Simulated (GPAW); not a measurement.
# Near-edge structure at the K K edge of K (P-1)

What does one-electron theory with a core hole give for the K K edge of K (P-1)?

Method: X-ray absorption from dipole matrix elements to empty bands, plane-wave PAW LDA, in GPAW 26.7.0.

This is not the structure that K takes at ambient pressure and room temperature (bcc); it is a model or a phase of other conditions.

## 1. Set-up

Symmetry: P-1, No. 2, triclinic system. The conventional cell has a = 4.414 Å, b = 4.419 Å, c = 8.576 Å, α = 104.77°, β = 104.49°, γ = 90.02°. K has 8 K at 4.41 to 4.60 Å nearest.

## 2. The field without a hole

The ground state comes first: it tells whether the system has a gap, which decides how the excited electron is treated.

Input file scf.py:

```python
import numpy as np
from ase import Atoms
from ase.parallel import parprint, paropen
from gpaw import GPAW, PW, FermiDirac, Mixer, MixerDif, setup_paths
from gpaw.test import gen
setup_paths.insert(0, '.')
gen('K', name='nch1s', xcname='LDA', corehole=(1, 0, 0), write_xml=True)
from gpaw.mpi import world
world.barrier()

atoms = Atoms('K2',
    cell=[[4.41442475, 0, 0],
     [-0.00150653, 4.41905266, 0],
     [-2.14572942, -2.18730417, 8.01012314]],
    scaled_positions=[[0.6311895, 0.3790404, 0.24935986],
     [0.3688105, 0.6209596, 0.75064014]],
    pbc=True)
atoms.calc = calc = GPAW(legacy_gpaw=True, mode=PW(430, force_complex_dtype=True), xc='LDA', setups={0: 'nch1s'},
    kpts={'size': (5, 5, 3), 'gamma': True}, occupations=FermiDirac(0.05),
    charge=0, mixer=Mixer(0.1, 5, 50), maxiter=150,
    convergence={'density': 0.0001, 'eigenstates': 1e-6}, txt='scf.txt')
energy = atoms.get_potential_energy() + calc.get_reference_energy()
ef = calc.get_fermi_level()
out = dict(energy=energy, fermi=ef, forces=atoms.get_forces().tolist())
parprint(f'all-electron energy {energy:.4f} eV, Fermi level {ef:.4f} eV')
ev = np.array([[calc.get_eigenvalues(k, s) for k in range(len(calc.get_ibz_k_points()))] for s in range(calc.get_number_of_spins())])
out['homo'], out['lumo'], out['counts'] = ev[ev < ef].max(), ev[ev > ef].min(), sorted(set((ev < ef).sum((0, 2)).tolist()))
out['filled'] = (ev[:, 0] < ef).sum(1).tolist()
import json
with paropen('out.json', 'w') as f:
    json.dump(out, f)
```

Launch:

```
$ OMP_NUM_THREADS=1 mpirun -n 4 gpaw python scf.py
```

Numbers of over 12 decimals in the logs are rounded to 6 here.

Output:

```text
Input parameters:
  convergence: {density: 0.0001,
                eigenstates: 1e-06}
  kpts: {gamma: True,
         size: (5, 5, 3)}
  maxiter: 150
  mixer: {backend: pulay,
          beta: 0.1,
          method: separate,
          nmaxold: 5,
          weight: 50}
  mode: {ecut: 430.0,
         force_complex_dtype: True,
         name: pw}
  occupations: {fixmagmom: False,
                name: fermi-dirac,
                width: 0.05}
  setups: {0: nch1s}

Initialize ...

[... PAW data sets ...]

Reference energy: -32681.339971  # eV

Spin-paired calculation

[... convergence settings ...]
Symmetries present (total): 1
  [... symmetry matrices ...]

75 k-points: 5 x 5 x 3 Monkhorst-Pack grid
38 k-points in the irreducible part of the Brillouin zone
       k-points in crystal coordinates                weights
   0:     0.00000000    0.00000000    0.00000000          1/75
   1:     0.00000000    0.00000000    0.33333333          2/75
   2:     0.00000000    0.20000000   -0.33333333          2/75
   3:     0.00000000    0.20000000    0.00000000          2/75
   4:     0.00000000    0.20000000    0.33333333          2/75
   5:     0.00000000    0.40000000   -0.33333333          2/75
   6:     0.00000000    0.40000000    0.00000000          2/75
   7:     0.00000000    0.40000000    0.33333333          2/75
   8:     0.20000000   -0.40000000   -0.33333333          2/75
   9:     0.20000000   -0.40000000    0.00000000          2/75
          ...
  37:     0.40000000    0.40000000    0.33333333          2/75

Wave functions: Plane wave expansion
  Cutoff energy: 430.000 eV
  Number of coefficients (min, max): 3144, 3191
  Pulay-stress correction: 0.000000 eV/Ang^3 (de/decut=0.000000)
  Using FFTW library
  Wavefunction extrapolation:
    Improved wavefunction reuse through dual PAW basis

Occupation numbers: Fermi-Dirac:
  width: 0.0500  # eV

Eigensolver
   Davidson(niter=2)

Densities:
  Coarse grid: 24*24*42 grid
  Fine grid: 48*48*84 grid
  Total Charge: 0.000000

Density mixing:
  Method: separate
  Backend: pulay
  Linear mixing parameter: 0.1
  old densities: 5
  Width of damping distribution: 1.1
  Damping of long wavelength oscillations: 50

[... Hamiltonian set-up ...]
Number of atoms: 2
Number of atomic orbitals: 10
Number of bands in calculation: 10
Number of valence electrons: 18
Bands to converge: occupied

... initialized

Initializing position-dependent things.

Density initialized from atomic densities
Creating initial wave functions:
  10 bands from LCAO basis set

       K

            K

Atomic positions and initial magnetic moments

Positions:
   0 K      2.250709    1.129574    1.997403    ( 0.0000,  0.0000,  0.0000)
   1 K      0.016480    1.102175    6.012720    ( 0.0000,  0.0000,  0.0000)

Unit cell:
           periodic     x           y           z      points  spacing
  1. axis:    yes    4.414425    0.000000    0.000000    24     0.1777
  2. axis:    yes   -0.001507    4.419053    0.000000    24     0.1776
  3. axis:    yes   -2.145729   -2.187304    8.010123    42     0.1907

  Lengths:   4.414425   4.419053   8.576160
  Angles:  104.771178 104.489169  90.019533

Effective grid spacing dv^(1/3) = 0.1862

iter:   1    -2.914675
iter:   2    -2.817736   -1.72  -1.37
iter:   3    -2.526545   -0.97  -1.43
iter:   4    -2.523045   -2.98  -1.77
iter:   5    -2.650995   -1.61  -1.78
iter:   6    -2.524958   -1.60  -1.67
iter:   7    -2.528021   -2.94  -2.84
iter:   8    -2.524561c  -3.31  -2.43
iter:   9    -2.524564c  -4.97  -3.34
iter:  10    -2.524561c  -5.90  -3.67
iter:  11    -2.524561c  -6.66c -4.22c

Converged after 11 iterations.

Dipole moment: (0.000000, -0.000000, -0.000000) |e|*Ang

Energy contributions relative to reference atoms: (reference = -32681.339971)

Kinetic:         -8.038885
Potential:       +8.856549
External:        +0.000000
XC:              -2.062814
Entropy (-ST):   -0.013869
Local:           -1.272478
SIC:             +0.000000
--------------------------
Free energy:     -2.531495
Extrapolated:    -2.524561

Showing only first 2 kpts
 Kpt  Band  Eigenvalues  Occupancy
  0     7    -14.99417    2.00000
  0     8     -1.44178    2.00000
  0     9      0.82797    0.00638

  1     7    -14.99280    2.00000
  1     8     -1.14469    2.00000
  1     9     -0.30066    2.00000

Fermi level: 0.54076

No gap
No difference between direct/indirect transitions

Forces in eV/Ang:
  0 K     0.00308   -0.00288    0.00226
  1 K    -0.00308    0.00288   -0.00226
Scalar-relativistic atomic LDA calculation for K (Potassium, Z=19)
Core hole in 1s state (1s occupation: 2.0)
600 radial gridpoints.
|------------------------------------------------|
|------------------------------------------------|
[... the atom generator's iteration count ...]

Energy contributions:
-------------------------
Kinetic:     +603.629459
XC:           -31.781403
Potential:  -1172.356607
-------------------------
Total:       -600.508551

state      eigenvalue         ekin         rmax
-----------------------------------------------
1s^2.0 :  -129.023652   173.465960        0.053
2s^2.0 :   -12.943555    28.374506        0.319
2p^6.0 :   -10.290743    27.445434        0.263
3s^2.0 :    -1.292727     5.171372        1.076
3p^6.0 :    -0.692304     4.089400        1.153
4s^1.0 :    -0.089213     0.396780        4.027
-----------------------------------------------
(units: Bohr and Hartree)

Generating PAW setup
Kinetic energy of the core from tauc = 570.654399
Cutoffs:
rc(s)=2.120
rc(p)=2.090
rc(d)=1.770
rc(vbar)=2.070
rc(comp)=2.090
rc(nct)=2.120

Kinetic energy of the core states: 568.353535
Charge: 0.0
Core electrons: 10.0
Valence electrons: 9.0
Pseudo-core charge: 0.000523
Shape function alpha=2.289
Pseudo-electron charge 7.262086
state    eigenvalue         norm
--------------------------------
3s(2) :    -1.292727     0.968078
4s(1) :    -0.089213     0.996153
3p(6) :    -0.692304     0.721542
*p    :     0.307696
*d    :     0.000000
--------------------------------

Diagonalizing with gridspacing h=0.050

state   all-electron     PAW
-------------------------------
3s:      -1.292727    -1.293301
3p:      -0.692304    -0.693571
*d:                    0.006385
*f:                    0.053587
-------------------------------
all-electron energy -32683.8645 eV, Fermi level 0.5408 eV
```

Run time: 4.5 s. Hardware: 4 MPI ranks of AMD EPYC 9R45 (Zen 5), shared host; peak memory 0.19 GiB.

The mesh shows no gap, so the system is treated as a metal and the core electron is put at the Fermi level (neutral cell).

## 3. Reference energy of the supercell

The photon energy needs a difference of total energies, so the cell and mesh of the coming hole run are first run without a hole.

scf.py: that of step 2 with these lines changed.

```diff
@@ -10,11 +10,13 @@
 
-atoms = Atoms('K2',
-    cell=[[4.41442475, 0, 0],
-     [-0.00150653, 4.41905266, 0],
-     [-2.14572942, -2.18730417, 8.01012314]],
-    scaled_positions=[[0.6311895, 0.3790404, 0.24935986],
-     [0.3688105, 0.6209596, 0.75064014]],
+atoms = Atoms('K4',
+    cell=[[-4.41291822, -4.41905266, 0],
+     [4.41593128, -4.41905266, 0],
+     [-2.14723594, 2.23174849, 8.01012314]],
+    scaled_positions=[[0.61956498, 0.25075448, 0.24935986],
+     [0.11956498, 0.75075448, 0.24935986],
+     [0.88043502, 0.24924552, 0.75064014],
+     [0.38043502, 0.74924552, 0.75064014]],
     pbc=True)
 atoms.calc = calc = GPAW(legacy_gpaw=True, mode=PW(430, force_complex_dtype=True), xc='LDA', setups={0: 'nch1s'},
-    kpts={'size': (5, 5, 3), 'gamma': True}, occupations=FermiDirac(0.05),
+    kpts={'size': (3, 3, 2), 'gamma': True}, occupations=FermiDirac(0.1),
     charge=0, mixer=Mixer(0.1, 5, 50), maxiter=150,
```

Output:

```text
Input parameters:
  convergence: {density: 0.0001,
                eigenstates: 1e-06}
  kpts: {gamma: True,
         size: (3, 3, 2)}
  maxiter: 150
  mixer: {backend: pulay,
          beta: 0.1,
          method: separate,
          nmaxold: 5,
          weight: 50}
  mode: {ecut: 430.0,
         force_complex_dtype: True,
         name: pw}
  occupations: {fixmagmom: False,
                name: fermi-dirac,
[...]
3s(2) :    -1.292727     0.968078
4s(1) :    -0.089213     0.996153
3p(6) :    -0.692304     0.721542
*p    :     0.307696
*d    :     0.000000
--------------------------------

Diagonalizing with gridspacing h=0.050

state   all-electron     PAW
-------------------------------
3s:      -1.292727    -1.293301
3p:      -0.692304    -0.693571
*d:                    0.006385
*f:                    0.053587
-------------------------------
all-electron energy -65367.5902 eV, Fermi level 0.7250 eV
[key lines of the parts left out:]
Converged after 17 iterations.
Dipole moment: (-0.000000, -0.000000, -0.000000) |e|*Ang
Free energy:     -4.985554
Fermi level: 0.72502
```

Run time: 5.4 s. Hardware: 4 MPI ranks; peak memory 0.19 GiB; 20 s of CPU time.

Reference energy: -65367.590 eV with the cores included.

(Part 1 of 2 ends here.)

[Banner, clock and machine lines of the logs are left out without a mark of their own.]

[Logs are printed without paths, hosts, clocks, repeated set-up lines and the standing remarks that a program may print on its own settings, such as how far it seeks lower states.]

[Hosts, paths, dates, database ids (printed as entryN), source tags and the programs' standing remarks are cut or masked in the printed files.]

[Lists of maxima count a maximum above −3 eV only where it reaches 4 % of the highest in the window and stands out from its surroundings by 2 % of it (1.5 % where it reaches 55 %); shoulders and weaker maxima are passed over, and of the rest the first, up to two pre-edge ones and the few strongest are named.]
